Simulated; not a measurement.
## ScAs (Fm-3m): heat capacity C_V against temperature, fitted and tested on a withheld row

System: ScAs (Fm-3m), 1 Sc and 1 As in the cell. Cell as run: a = 3.826, b = 3.826, c = 3.826 Å, angles 60.0, 60.0, 60.0°, 2 atoms. From the study “Lattice dynamics of ScAs (Fm-3m)”.

Method: DFT PBEsol, scalar-relativistic, plane waves, PAW; PAW set soft_1. Settings shared by all rows: cutoff 420 eV, 16×16×16 k-mesh, 4×4×4 q-mesh, Methfessel-Paxton occupations, smearing width 0.2 eV, PAW set soft 1. These are harmonic frequencies at zero temperature: anharmonic shifts, linewidths and thermal expansion are left out.

Harmonic thermodynamic functions per atom, from the density of states. Interpolated from a 4×4×4 q mesh.

Computed values, one withheld:

```
temperature (K)  heat capacity C_V (J/mol-atom/K)
              0                              0.00
             50                              4.81
            100                             14.05
            200                             21.22
            300                             23.17
            400                             23.92
            500                             24.28
            600                             24.48
            700                             24.60
            800                             24.68
            900                             24.74
           1000                                 ?
```

Choose a law, fit it, and give the withheld heat capacity C_V (temperature = 1000 K).

**Law.** At high temperature the harmonic heat capacity approaches 3R as C_V = 3R (1 − Θ²/20T² + b/T⁴), a parabola in 1/T², with Θ the second-moment Debye temperature. Only rows above 0.85 × 3R are used. In symbols, C_V = c0 + c1 w + c2 w², w = 10⁴/T², with heat capacity C_V in J/mol-atom/K.

**Fit.** Least squares on 8 rows gives c0 = 24.942, c1 = -16.824 and c2 = 7.7472.

```
temperature (K)         w  computed     fit  computed − fit
            200      0.25     21.22  21.220           0.000
            300   0.11111     23.17  23.168           0.002
            400    0.0625     23.92  23.921          -0.001
            500      0.04     24.28  24.281          -0.001
            600  0.027778     24.48  24.481          -0.001
            700  0.020408     24.60  24.602          -0.002
            800  0.015625     24.68  24.681          -0.001
            900  0.012346     24.74  24.735           0.005
```

The intercept, 24.94, stands against 3R = 24.94 J/(mol K). From the linear term, Θ = √(−20 × 10⁴ c1 / c0) = 367 K.

**Prediction.** At temperature = 1000 K, w = 0.01, so the law predicts 24.775 J/mol-atom/K. The computed value is 24.77 J/mol-atom/K, within one unit of its last digit of the prediction. The row lies beyond the fitted rows, so this is an extrapolation. The miss is of the size of the rounding of the printed values.

The run (DFPT phonons, PBEsol, ScAs, 2 atoms, k-mesh 16×16×16, cutoff 420 eV, q-mesh 4×4×4) took 9.6 min on 4 threads of Arm Neoverse V2, shared host.

[Logs are printed without paths, hosts, clocks, repeated set-up lines and the standing remarks that a program may print on its own settings, such as how far it seeks lower states.]

[Hosts, paths, dates, database ids (printed as entryN), source tags and the programs' standing remarks are cut or masked in the printed files.]
